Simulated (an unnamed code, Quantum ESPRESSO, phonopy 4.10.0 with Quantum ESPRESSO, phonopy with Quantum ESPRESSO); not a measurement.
# Pm (P6_3/mmc): zone-centre modes from displaced atoms

Is this structure of Pm (P6_3/mmc) stable at the zone centre?

Calculated with Quantum ESPRESSO 7.5; DFT PBEsol, scalar-relativistic, plane waves, PseudoDojo norm-conserving, 4f in core pseudopotentials (first level).

This is a report of a sequence of runs, with most program output left out.

### 1. Starting point

It takes space group P6_3/mmc (No. 194, hexagonal). Conventional cell: a = 3.676 Å, b = 3.676 Å, c = 11.799 Å, α = 90.00°, β = 90.00°, γ = 120.00°. Pm has 12 Pm at 3.63 to 3.68 Å nearest. Nearest to Pm lie 12 Pm at 3.63 to 3.68 Å.

Structure file:

```cif
data_structure
_symmetry_space_group_name_H-M 'P6_3/mmc'
_symmetry_Int_Tables_number 194
_cell_length_a 3.6762
_cell_length_b 3.6762
_cell_length_c 11.7991
_cell_angle_alpha 90.000
_cell_angle_beta 90.000
_cell_angle_gamma 120.000
_cell_volume 138.09
loop_
_atom_site_label
_atom_site_type_symbol
_atom_site_symmetry_multiplicity
_atom_site_Wyckoff_symbol
_atom_site_fract_x
_atom_site_fract_y
_atom_site_fract_z
_atom_site_occupancy
Pm1 Pm 2 a 0.00000 0.00000 0.00000 1
Pm2 Pm 2 c 0.33333 0.66667 0.25000 1
```

### 2. A first look

A cheap run with smearing and empty bands tells whether the crystal has a gap, which sets the smearing width and the k meshes later on.

This step: DFT PBEsol, scalar-relativistic, plane waves, norm-conserving pseudopotentials, 4f in core (unnamed code).

Contents of input.yaml:

```yaml
crystal:
  lattice:
    - [3.67618106, 0.0, 0.0]
    - [-1.83809053, 3.18366619, 0.0]
    - [0.0, 0.0, 11.79911146]
  atoms:
    - { symbol: Pm, position: [0.0, 0.0, 0.0] }
    - { symbol: Pm, position: [0.33333333, 0.66666667, 0.25] }
    - { symbol: Pm, position: [0.0, 0.0, 0.5] }
    - { symbol: Pm, position: [0.66666667, 0.33333333, 0.75] }
kpoints:
  mp_grid: { grid: [6, 6, 2] }
hamiltonian:
  xc: pbesol
  pseudopotentials:
    kind: nc
    paw: { Pm: "pseudopotentials/pbe/nc/lanthanide_3plus/Pm.nc.paw" }
scf:
  occupations: { method: gaussian, width: 0.1 }
output:
  forces: true
  stress: true
  eigenvalues: true
```

On the command line:

```console
$ dft run input.yaml --threads 4 --pin off --max-ram 9216MiB --backend cpu --events-out ev --progress --plain --runs-dir out
```

It took 1.2 s on 4 threads of Arm Neoverse V2, shared host; peak memory 0.49 GiB; 4.6 s of CPU time.

Numbers from this step:

- pressure: -2.445 GPa
- volume per atom: 34.52 Å³
- gap on the k-mesh: 0 eV

No gap opens on this mesh, so smearing is kept; the start stands at -2.4 GPa.

### 3. Relaxing the cell, Quantum ESPRESSO PBEsol

A level has its own equilibrium cell, which is sought here. Plane waves with 4f in core potentials: the basis doesn't move with the atoms and converges with the cutoff.

This step: DFT PBEsol, scalar-relativistic, plane waves, PseudoDojo norm-conserving, 4f in core pseudopotentials (Quantum ESPRESSO 7.5).

Contents of relax.py:

```python
import os
import numpy as np
from ase.io import read, write
from ase.calculators.espresso import Espresso, EspressoProfile
from ase.constraints import FixSymmetry
from ase.optimize import BFGS
from ase.filters import FrechetCellFilter

def calculator(label):
    return Espresso(profile=EspressoProfile(command='mpirun -n 4 pw.x -nk 4', pseudo_dir=os.path.abspath('pseudo')), directory=label,
                    pseudopotentials={'Pm': 'Pm.upf'}, kpts=(15, 15, 4),
                    input_data=dict(ecutwfc=54.0, ecutrho=216.0, occupations='smearing', smearing='fd', degauss=0.00735, conv_thr=1e-10,
                                    mixing_beta=0.7, electron_maxstep=200, tprnfor=True, tstress=True, disk_io='none', input_dft='pbesol'))

atoms = read('POSCAR')
atoms.set_constraint(FixSymmetry(atoms, symprec=1e-3))
atoms.calc = calculator('relax')
opt = BFGS(FrechetCellFilter(atoms), trajectory='relax.traj')
if not opt.run(fmax=0.002, steps=80):
    raise RuntimeError('relaxation not converged')
print('cell', atoms.cell.cellpar().round(4), 'volume per atom', round(atoms.get_volume() / len(atoms), 4))
```

Contents of POSCAR:

```
Pm
 1.0000000000000000
     3.6761810599999998    0.0000000000000000    0.0000000000000000
    -1.8380905299999999    3.1836661899999998    0.0000000000000000
     0.0000000000000000    0.0000000000000000   11.7991114600000007
 Pm 
   4
Direct
  0.0000000000000000  0.0000000000000000  0.0000000000000000
  0.3333333299999999  0.6666666699999999  0.2500000000000000
  0.0000000000000000  0.0000000000000000  0.5000000000000000
  0.6666666700000000  0.3333333300000000  0.7500000000000001
```

On the command line:

```console
$ python relax.py
```

Step by step:

```tsv
step	energy less that of the first step (eV)	volume (Å³)
1	0.0000	138.09
2	-0.0117	137.31
3	-0.0766	128.22
4	-0.0767	128.60
5	-0.0767	128.59
6	-0.0767	128.54
7	-0.0767	128.56
8	-0.0767	128.59
```

```tsv
conventional cell, symmetrised	before	after	change
a (Å)	3.676	3.586	-2.5 %
b (Å)	3.676	3.586	-2.5 %
c (Å)	11.799	11.549	-2.1 %
volume (Å³/atom)	34.52	32.15	-6.9 %
```

Final coordinates:

```cif
data_structure
_symmetry_space_group_name_H-M 'P 1'
_symmetry_Int_Tables_number 1
_cell_length_a 3.5855
_cell_length_b 3.5855
_cell_length_c 11.5492
_cell_angle_alpha 90.000
_cell_angle_beta 90.000
_cell_angle_gamma 120.000
_cell_volume 128.59
loop_
_atom_site_label
_atom_site_type_symbol
_atom_site_fract_x
_atom_site_fract_y
_atom_site_fract_z
_atom_site_occupancy
Pm1 Pm 0.00000 0.00000 0.00000 1
Pm2 Pm 0.33333 0.66667 0.25000 1
Pm3 Pm 0.00000 0.00000 0.50000 1
Pm4 Pm 0.66667 0.33333 0.75000 1
```

Numbers from this step:

```
volume per atom : 32.15 Å³
```

The cutoff is raised for this step, since the stress converges more slowly than the forces and a low one would shrink the cell.

### 4. Displaced cells, Quantum ESPRESSO PBEsol (own cell)

At the zone centre all cells move alike, so single atoms of the unit cell are moved, by 0.02 Å along the few directions that symmetry leaves unlike.

Contents of forces.py:

```python
import os
import numpy as np
from ase.io import read, write
from ase.calculators.espresso import Espresso, EspressoProfile
from glob import glob

def calculator(label):
    return Espresso(profile=EspressoProfile(command='mpirun -n 4 pw.x -nk 4', pseudo_dir=os.path.abspath('pseudo')), directory=label,
                    pseudopotentials={'Pm': 'Pm.upf'}, kpts=(15, 15, 4),
                    input_data=dict(ecutwfc=44.0, ecutrho=176.0, occupations='smearing', smearing='fd', degauss=0.00735, conv_thr=1e-10,
                                    mixing_beta=0.7, electron_maxstep=200, tprnfor=True, tstress=False, disk_io='none', input_dft='pbesol'))

forces = []
for name in sorted(glob('POSCAR-*')):
    atoms = read(name, format='vasp')
    atoms.calc = calculator(name.replace('POSCAR', 'disp'))
    forces.append(atoms.get_forces())
    print(name, 'energy', round(atoms.get_potential_energy(), 6), 'eV  largest force', round(float(abs(forces[-1]).max()), 5), 'eV/A', flush=True)
np.save('forces.npy', np.array(forces))
```

Contents of POSCAR:

```
Pm
 1.0000000000000000
     3.5855471143958693    0.0000000000000000    0.0000000000000000
    -1.7927735321979350    3.1051749019665684    0.0000000000000000
     0.0000000000000000    0.0000000000000000   11.5491929000000013
 Pm 
   4
Direct
  0.0000000000000000  0.0000000000000000  0.0000000000000000
  0.3333333333333333  0.6666666666666666  0.2500000000000000
  0.0000000000000000  0.0000000000000000  0.5000000000000000
  0.6666666666666666  0.3333333333333333  0.7500000000000000
```

Contents of displace.py:

```python
import phonopy
from ase.io import read
from phonopy.structure.atoms import PhonopyAtoms
from phonopy.interface.calculator import write_supercells_with_displacements

atoms = read('POSCAR')  # phonopy holds no masses for these elements
cell = PhonopyAtoms(symbols=atoms.get_chemical_symbols(), cell=atoms.cell[:], scaled_positions=atoms.get_scaled_positions(), masses=atoms.get_masses())
ph = phonopy.Phonopy(cell, supercell_matrix=[1, 1, 1], primitive_matrix='P')
ph.generate_displacements(distance=0.02)
write_supercells_with_displacements('vasp', ph.supercell, ph.supercells_with_displacements)
ph.save('phonopy_disp.yaml')
print(len(ph.supercells_with_displacements), 'displaced supercells of', len(ph.supercell), 'atoms')
```

On the command line:

```console
$ python displace.py
$ python forces.py
```

The largest force component is 0.061 eV/Å.

### 5. From forces to phonons, Quantum ESPRESSO PBEsol (own cell)

Forces over shifts give the constants, symmetry fills in the rest, and the drift of the forces is removed so that the acoustic modes vanish at Γ.

Contents of phonons.py:

```python
import numpy as np
import phonopy

ph = phonopy.load('phonopy_disp.yaml', produce_fc=False, is_nac=False)
f = np.load('forces.npy')
ph.forces = f - f.mean(axis=1, keepdims=True)
ph.produce_force_constants()
ph.symmetrize_force_constants()
ph.run_qpoints([[0, 0, 0]])
print('THz', np.round(ph.qpoints.frequencies[0], 3))
ph.set_irreps([0, 0, 0], degeneracy_tolerance=0.05)
ph.show_irreps()
```

On the command line:

```console
$ python phonons.py
```

Numbers from this step:

| Quantity | Value |
| --- | --- |
| highest optical zone-centre mode (no LO-TO term) | 98.47 cm⁻¹ |
| lowest optical zone-centre mode | 38.57 cm⁻¹ |

No LO-TO term; unit eigenvectors of the mass-weighted matrix. Modes at Γ:

```tsv
mode	frequency (cm⁻¹)
1	0.0
2	0.0
3	0.0
4	38.6
5	38.6
6	40.6
7	40.6
8	51.7
9	51.7
10	83.8
11	84.3
12	98.5
```

Displacements in mode 4 (38.6 cm⁻¹), the largest set to 1:
```
Pm1 -0.27 -1.00  0.00
Pm2  0.00  0.00  0.00
Pm3  0.27  1.00  0.00
Pm4  0.00  0.00  0.00
```

Displacements in mode 11 (84.3 cm⁻¹), the largest set to 1:
```
Pm1  0.00  0.00 -1.00
Pm2  0.00  0.00  0.00
Pm3  0.00  0.00  1.00
Pm4  0.00  0.00  0.00
```

The lowest optical mode at Γ lies at 39 cm⁻¹.

### 6. Summary of results

| Item | Value |
| --- | --- |
| space group after relaxation | P6_3/mmc |
| highest optical zone-centre mode (no LO-TO term) (first level) | 98.5 cm⁻¹ |

With Quantum ESPRESSO PBEsol the optical modes of Pm at the zone centre run from 39 to 98 cm⁻¹, so it is stable at Γ. These are harmonic frequencies at zero temperature: anharmonic shifts and linewidths and thermal expansion are left out. Spin-orbit coupling is left out, which can matter for the heavy elements here. In a metal the frequencies hang on the k mesh and the smearing, most of all near Kohn anomalies. The 4f electrons are frozen in the core as for a trivalent ion, in files made for PBE, so their moments and any magnetic order are left out. The structure comes from a database and need not be the phase that is stable at ambient conditions.

[Host names and launcher messages were left out of these logs when they were recorded.]

[Logs are printed without paths, hosts, clocks, repeated set-up lines and the standing remarks that a program may print on its own settings, such as how far it seeks lower states.]

[Hosts, paths, dates, database ids (printed as entryN), source tags and the programs' standing remarks are cut or masked in the printed files.]
